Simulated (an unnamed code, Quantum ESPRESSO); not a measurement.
# CsBr (Pm-3m): third-order response

Wanted: vibrational spectra of CsBr (Pm-3m) from linear and non-linear response.

Method: DFT LDA, scalar-relativistic, plane waves, PseudoDojo norm-conserving pseudopotentials, in Quantum ESPRESSO 8.0 development, patched.

This is a report of a sequence of runs, with most program output left out.

The database entry behind the starting cell differs from later determinations by our own check (0.1 to 0.3 % short, probably kX units), so it need not match the best structure at ambient conditions.

## 1. The structure

Symmetry: Pm-3m, No. 221, cubic system. The conventional cell has a = 4.286 Å, b = 4.286 Å, c = 4.286 Å, α = 90.00°, β = 90.00°, γ = 90.00°. Cs has 8 Br at 3.71 Å nearest. Br has 8 Cs at 3.71 Å nearest. Farther neighbours and most contacts between anions are not listed.

As a file:

```cif
data_structure
_symmetry_space_group_name_H-M 'Pm-3m'
_symmetry_Int_Tables_number 221
_cell_length_a 4.2860
_cell_length_b 4.2860
_cell_length_c 4.2860
_cell_angle_alpha 90.000
_cell_angle_beta 90.000
_cell_angle_gamma 90.000
_cell_volume 78.73
loop_
_atom_site_label
_atom_site_type_symbol
_atom_site_symmetry_multiplicity
_atom_site_Wyckoff_symbol
_atom_site_fract_x
_atom_site_fract_y
_atom_site_fract_z
_atom_site_occupancy
Cs1 Cs 1 a 0.00000 0.00000 0.00000 1
Br1 Br 1 b 0.50000 0.50000 0.50000 1
```

## 2. A probe with smearing

A cheap run with smearing and empty bands tells whether the crystal has a gap, which decides between fixed occupations and smearing later on.

File probe.in:

```
 &control
    calculation='scf',
    prefix='x',
    outdir='./tmp',
    pseudo_dir='./pseudo',
    tprnfor=.true.,
    tstress=.true.,
    verbosity='high',
 /
 &system
    ibrav=0,
    nat=2,
    ntyp=2,
    ecutwfc=48.0,
    occupations='smearing',
    smearing='gaussian',
    degauss=0.01,
 /
 &electrons
    conv_thr=1.0d-07,
    mixing_beta=0.7,
    electron_maxstep=100,
 /
ATOMIC_SPECIES
 Cs    132.9055  Cs.upf
 Br     79.9040  Br.upf
CELL_PARAMETERS angstrom
     4.286000000    0.000000000    0.000000000
     0.000000000    4.286000000    0.000000000
     0.000000000    0.000000000    4.286000000
ATOMIC_POSITIONS crystal
 Cs     0.000000000   0.000000000   0.000000000
 Br     0.500000000   0.500000000   0.500000000
K_POINTS automatic
 4 4 4 0 0 0
```

Run with:

```bash
$ OMP_NUM_THREADS=1 mpirun -n 2 pw.x -nk 2 -in probe.in > probe.out
```

This step gave:

| Quantity | Value |
| --- | --- |
| volume per atom | 39.37 Å³ |
| pressure | -1.697 GPa |
| gap on the k-mesh | 4.132 eV |

A gap of 4.1 eV opens on this mesh, so the crystal is taken as an insulator; the start stands at -1.7 GPa.

## 3. Relaxing the cell and atoms

The relaxation runs at a cutoff a fifth above that of the response, since stress converges more slowly with the basis than frequencies do. Forces and stress are brought to rest with tight thresholds.

File relax.in:

```
 &control
    calculation='vc-relax',
    prefix='x',
    outdir='./tmp',
    pseudo_dir='./pseudo',
    tprnfor=.true.,
    tstress=.true.,
    forc_conv_thr=2.0d-05,
    etot_conv_thr=1.0d-07,
    nstep=40,
 /
 &system
    ibrav=0,
    nat=2,
    ntyp=2,
    ecutwfc=58,
    occupations='fixed',
    nbnd=10,
 /
 &electrons
    conv_thr=1.0d-11,
    mixing_beta=0.7,
    electron_maxstep=100,
 /
 &ions
 /
 &cell
    press_conv_thr=0.2,
 /
ATOMIC_SPECIES
 Cs    132.9055  Cs.upf
 Br     79.9040  Br.upf
CELL_PARAMETERS angstrom
     4.286000000    0.000000000    0.000000000
     0.000000000    4.286000000    0.000000000
     0.000000000    0.000000000    4.286000000
ATOMIC_POSITIONS crystal
 Cs     0.000000000   0.000000000   0.000000000
 Br     0.500000000   0.500000000   0.500000000
K_POINTS automatic
 6 6 6 0 0 0
```

Run with:

```bash
$ OMP_NUM_THREADS=1 mpirun -n 2 pw.x -nk 2 -in relax.in > relax.out
```

Step by step:

```csv
step,energy less that of the first step (eV),largest force (eV/Å),pressure (GPa),volume (Å³)
1,0.0000,0.0000,-1.70,78.73
2,-0.0070,0.0000,-1.59,78.05
3,-0.0165,0.0000,-1.43,77.04
4,-0.0286,0.0000,-1.15,75.54
5,-0.0413,0.0000,-0.67,73.33
6,-0.0466,0.0000,0.11,70.46
7,-0.0467,0.0000,-0.01,70.86
8,-0.0467,0.0000,0.00,70.84
9,-0.0466,0.0000,0.00,70.84
```

```csv
"conventional cell, symmetrised",before,after,change
a (Å),4.286,4.138,-3.5 %
b (Å),4.286,4.138,-3.5 %
c (Å),4.286,4.138,-3.5 %
volume (Å³/atom),39.37,35.42,-10.0 %
```

Final coordinates:

```cif
data_structure
_symmetry_space_group_name_H-M 'P 1'
_symmetry_Int_Tables_number 1
_cell_length_a 4.1376
_cell_length_b 4.1376
_cell_length_c 4.1376
_cell_angle_alpha 90.000
_cell_angle_beta 90.000
_cell_angle_gamma 90.000
_cell_volume 70.84
loop_
_atom_site_label
_atom_site_type_symbol
_atom_site_fract_x
_atom_site_fract_y
_atom_site_fract_z
_atom_site_occupancy
Cs1 Cs 0.00000 0.00000 0.00000 1
Br2 Br 0.50000 0.50000 0.50000 1
```

The last row of the table of steps is pw.x's closing run on a basis chosen anew for the final cell, so its energy can jump.

Read from the output:

```yaml
volume_per_atom: 35.42 Å³
pressure: 0.001 GPa
gap_on_the_k_mesh: 4.531 eV
```

The volume changes by -10.0 % from the cell with which this run began.

## 4. Ground state

Perturbation theory inherits every error of the wavefunctions, so the threshold is set near the limit of the arithmetic. With a gap, occupations are fixed, which also allows the response to an electric field.

File scf.in:

```
 &control
    calculation='scf',
    prefix='x',
    outdir='./tmp',
    pseudo_dir='./pseudo',
    tprnfor=.true.,
    tstress=.true.,
 /
 &system
    ibrav=0,
    nat=2,
    ntyp=2,
    ecutwfc=48.0,
    occupations='fixed',
    nbnd=10,
 /
 &electrons
    conv_thr=1.0d-12,
    mixing_beta=0.7,
    electron_maxstep=100,
 /
ATOMIC_SPECIES
 Cs    132.9055  Cs.upf
 Br     79.9040  Br.upf
CELL_PARAMETERS angstrom
     4.137623733    0.000000000    0.000000000
     0.000000000    4.137623733    0.000000000
     0.000000000    0.000000000    4.137623733
ATOMIC_POSITIONS crystal
 Cs     0.000000000   0.000000000   0.000000000
 Br     0.500000000   0.500000000   0.500000000
K_POINTS automatic
 6 6 6 0 0 0
```

Run with:

```bash
$ OMP_NUM_THREADS=1 mpirun -n 2 pw.x -nk 2 -in scf.in > scf.out
```

Numbers from this step:

| Quantity | Value |
| --- | --- |
| pressure | -0.008 GPa |

The cell stands at -0.008 GPa, close enough for phonons.

## 5. Linear response at Γ

At q = 0 one unit cell holds all displacements; symmetry groups them into irreducible representations that are solved one by one. The response to a field gives ε∞ and the Born charges, which polar modes need. Third-order response adds the Raman tensors.

File ph.in:

```
phonons
 &inputph
    prefix='x',
    outdir='./tmp',
    fildyn='g.dyn',
    tr2_ph=1.0d-18,
    epsil=.true.,
    lraman=.true.,
    elop=.true.,
 /
0.000000000000 0.000000000000 0.000000000000
```

Run with:

```bash
$ OMP_NUM_THREADS=1 mpirun -n 2 ph.x -nk 2 -in ph.in > ph.out
```

Read from the output:

| Item | Value |
| --- | --- |
| miss of the charge sum rule | 0.001440 e |
| largest acoustic frequency at the zone centre before the sum rule | 0.42 cm⁻¹ |
| highest optical zone-centre mode (no LO-TO term) | 81.71 cm⁻¹ |
| lowest optical zone-centre mode | 81.71 cm⁻¹ |
| mean high-frequency dielectric constant | 3.387 |
| largest Born charge in size (third of the trace) | 1.333 e |

Born charge (rows field, columns displacement), before the sum rule (e), principal values of the symmetric part by kind of site:

```csv
atom,atoms with these values,low,middle,high,mean
Cs1,1,1.33,1.33,1.33,1.33
Br2,1,-1.33,-1.33,-1.33,-1.33
```

In full for Cs1:

```
1.33 0.00 0.00
0.00 1.33 0.00
0.00 0.00 1.33
```

High-frequency dielectric tensor:

```
3.39 0.00 0.00
0.00 3.39 0.00
0.00 0.00 3.39
```

The acoustic modes at Γ come out as far as 0.4 cm⁻¹ from zero, where they should vanish, a small numerical error; the Born charges miss their sum rule by 0.0014 e, which is good.

## 6. Modes with the sum rule

A rigid shift of the crystal must cost nothing, but grids and finite bases break this; the acoustic sum rule is imposed before the matrix is diagonalised again. With Born charges the intensities follow, and the static dielectric tensor.

File dynmat.in:

```
 &input
    fildyn='g.dyn',
    asr='simple',
    fileig='dynmat.eig',
    lperm=.true.,
 /
```

Run with:

```bash
$ dynmat.x -in dynmat.in > dynmat.out
```

This step gave:

```
mean static dielectric constant : 7.089
```

Unit eigenvectors of the mass-weighted matrix after the sum rule; no LO-TO term. Modes at Γ, with each element's share of the kinetic energy:

```csv
mode,frequency (cm⁻¹),symmetry,Cs %,Br %
1,0.0,acoustic,62,38
2,0.0,acoustic,62,38
3,0.0,acoustic,62,38
4,81.7,T1u,38,62
5,81.7,T1u,38,62
6,81.7,T1u,38,62
```

Displacements in mode 6 (81.7 cm⁻¹), the largest set to 1:
```
Cs1 -0.60  0.00  0.00
Br2  1.00  0.00  0.00
```

Degenerate modes summed, no LO-TO term. Infrared lines, with heights relative to the strongest:

```csv
position (cm⁻¹),lines merged,label,"IR intensity, relative"
82,3,T1u,100
```

Static dielectric tensor (ions relaxed, fixed cell):

```
7.09 0.00 0.00
0.00 7.09 0.00
0.00 0.00 7.09
```

The rule moves no optical mode by more than 0.1 cm⁻¹.

## 7. Sum rules set otherwise (asr no)

Without the rule the raw error of the acoustic modes shows.

File dynmat.in:

```
 &input
    fildyn='g.dyn',
    asr='no',
    fileig='dynmat.eig',
    lperm=.true.,
 /
```

Run with:

```bash
$ dynmat.x -in dynmat.in > dynmat.out
```

This step gave:

* mean static dielectric constant: 7.09

Zone-centre frequencies as printed; negative means imaginary. Modes:

```csv
mode,frequency (cm⁻¹)
1,0.42
2,0.42
3,0.42
4,81.71
5,81.71
6,81.71
```

Against the first rule no mode moves by more than 0.5 cm⁻¹.

## 8. Sum rules set otherwise: a sum rule for molecules or wires on a crystal

This rule also removes rotations, which suits wires and not a crystal; it is tried to see the harm.

File dynmat.in:

```
 &input
    fildyn='g.dyn',
    asr='one-dim',
    fileig='dynmat.eig',
    lperm=.true.,
 /
```

Run with:

```bash
$ dynmat.x -in dynmat.in > dynmat.out
```

The program raised no error, yet the settings are not those of a careful run.

The fault: a sum rule for molecules or wires on a crystal; 1 optical mode is projected out to zero frequency, as if it were a rotation, and the static dielectric tensor is spoilt.

For a crystal the rule has to be 'simple' or 'crystal'.

Zone-centre frequencies as printed; negative means imaginary. Modes:

```csv
mode,frequency (cm⁻¹)
1,0
2,0
3,0
4,0
5,81.71
6,81.71
```

## 9. The LO-TO splitting (1 0 0)

A longitudinal polar mode sets up a macroscopic field that stiffens it; the term hangs on the direction from which q goes to zero.

File dynmat.in:

```
 &input
    fildyn='g.dyn',
    asr='simple',
    fileig='dynmat.eig',
    q(1)=1.0,
    q(2)=0.0,
    q(3)=0.0,
 /
```

Run with:

```bash
$ dynmat.x -in dynmat.in > dynmat.out
```

Numbers from this step:

- highest mode moved by the LO-TO term: 118.2 cm⁻¹

Zone-centre frequencies as printed; negative means imaginary. Modes:

```csv
mode,frequency (cm⁻¹)
1,0
2,0
3,0
4,81.71
5,81.71
6,118.2
```

The field moves one mode, from 82 to 118 cm⁻¹; the others stay.

## 10. The same in the unnamed code

A second program on the same cell, potentials, cutoff and meshes tests the implementation of the phonon response, not its convergence. Its field response is summed in its own way. Its k mesh is centred on Γ.

This step: DFT LDA, scalar-relativistic, plane waves, PseudoDojo norm-conserving pseudopotentials (unnamed code).

File input.yaml:

```yaml
crystal:
  lattice:
    - [4.137623733, 0.0, 0.0]
    - [0.0, 4.137623733, 0.0]
    - [0.0, 0.0, 4.137623733]
  atoms:
    - { symbol: Cs, position: [0.0, 0.0, 0.0] }
    - { symbol: Br, position: [0.5, 0.5, 0.5] }
kpoints:
  mp_grid: { grid: [6, 6, 6] }
hamiltonian:
  xc: lda
  pseudopotentials: { kind: nc, accuracy: standard }
scf:
  occupations: { method: fixed }
output:
  eigenvalues: true
basis:
  ecutwfc: 653.073
phonons:
  method: dfpt
  dielectric: true
  rigid_motions: translations
  raman: true
```

Run with:

```bash
$ dft run input.yaml --threads 2 --pin off --max-ram 4096MiB --backend cpu --events-out ev --progress --plain --runs-dir out
```

The job ended after 46 s (2 threads; peak memory 0.67 GiB; 90 s of CPU time).

Numbers from this step:

* sum-rule residual before enforcement: 2.36e-4 eV/Å²
* miss of the charge sum rule: 2.28e-4 e
* estimated error of the dielectric tensor: 0.007494
* estimated error of the Born charges: 0.009696 e
* highest optical zone-centre mode (no LO-TO term): 81.7 cm⁻¹
* lowest optical zone-centre mode: 81.7 cm⁻¹
* mean high-frequency dielectric constant: 3.385
* largest Born charge in size (third of the trace): 1.331 e
* mean static dielectric constant: 7.082

Transverse modes. Infrared lines, with heights relative to the strongest:

```csv
position (cm⁻¹),label,"IR intensity ((D/Å)²/amu), degenerate modes summed, relative"
82,T1u,100
```

## 11. Side by side: QE PseudoDojo and the unnamed code, PseudoDojo

Worked out from the results:

| Quantity | Value |
| --- | --- |
| root-mean-square difference | 0.01 cm⁻¹ |
| largest difference | 0.01 cm⁻¹ |

Frequencies side by side, by row:

```csv
q (reciprocal lattice),mode,QE PseudoDojo (cm⁻¹),"unnamed code, PseudoDojo (cm⁻¹)"
0 0 0,1,0,0
0 0 0,2,0,0
0 0 0,3,0,0
0 0 0,4,81.71,81.7
0 0 0,5,81.71,81.7
0 0 0,6,81.71,81.7
```

The two runs side by side. Further quantities:

```csv
quantity,QE PseudoDojo,"unnamed code, PseudoDojo"
mean ε∞,3.387,3.385
"largest Born charge in size (e; the first before, the second after the charge sum rule)",1.333,1.331
summed IR intensity ((D/Å)²/amu),2.462,2.459
```

At the zone centre the largest difference (acoustic modes at Γ apart) is 0.01 % of the highest mode.

## 12. Summary of results

- space group after relaxation: Pm-3m
- volume per atom: 35.4 Å³
- gap on the k-mesh: 4.53 eV
- highest optical zone-centre mode (no LO-TO term): 81.7 cm⁻¹
- highest mode moved by the LO-TO term: 118.2 cm⁻¹
- mean high-frequency dielectric constant: 3.39
- largest Born charge in size (third of the trace): 1.33 e
- mean static dielectric constant: 7.09
- imaginary optical modes at the zone centre (no q mesh in this session): none
- largest difference from the unnamed code, PseudoDojo: 0.01 cm⁻¹

What this shows: No mode is Raman active in this structure; the strongest infrared line lies at 82 cm⁻¹. At the LDA level the optical modes of CsBr (Pm-3m) at the zone centre (no LO-TO term) lie at 82 cm⁻¹. Along the directions run, the highest mode that the macroscopic field moves lies at 118 cm⁻¹. Lattice motion raises the mean dielectric constant from 3.387 to 7.089. The Born charge of Br is -1.333 e against a formal charge of -1, somewhat above it. The Lyddane-Sachs-Teller relation holds: (ωLO/ωTO)² is 2.09 and ε₀/ε∞ is 2.09. QE PseudoDojo and the unnamed code, PseudoDojo agree to 0.01 cm⁻¹ (0.01 % of the highest mode compared) on all solved modes but the acoustic ones at Γ, without the LO-TO term. These are harmonic frequencies at zero temperature: anharmonic shifts and linewidths and thermal expansion are left out. Spin-orbit coupling is left out, which can matter for the heavy elements here. The build is a development version in which the Raman tensors of release 7.5 are mended; dynmat.x leaves out the electro-optic term of LO lines.

[Host names and launcher messages were left out of these logs when they were recorded.]

[Logs are printed without paths, hosts, clocks, repeated set-up lines and the standing remarks that a program may print on its own settings, such as how far it seeks lower states.]

[Hosts, paths, dates, database ids (printed as entryN), source tags and the programs' standing remarks are cut or masked in the printed files.]
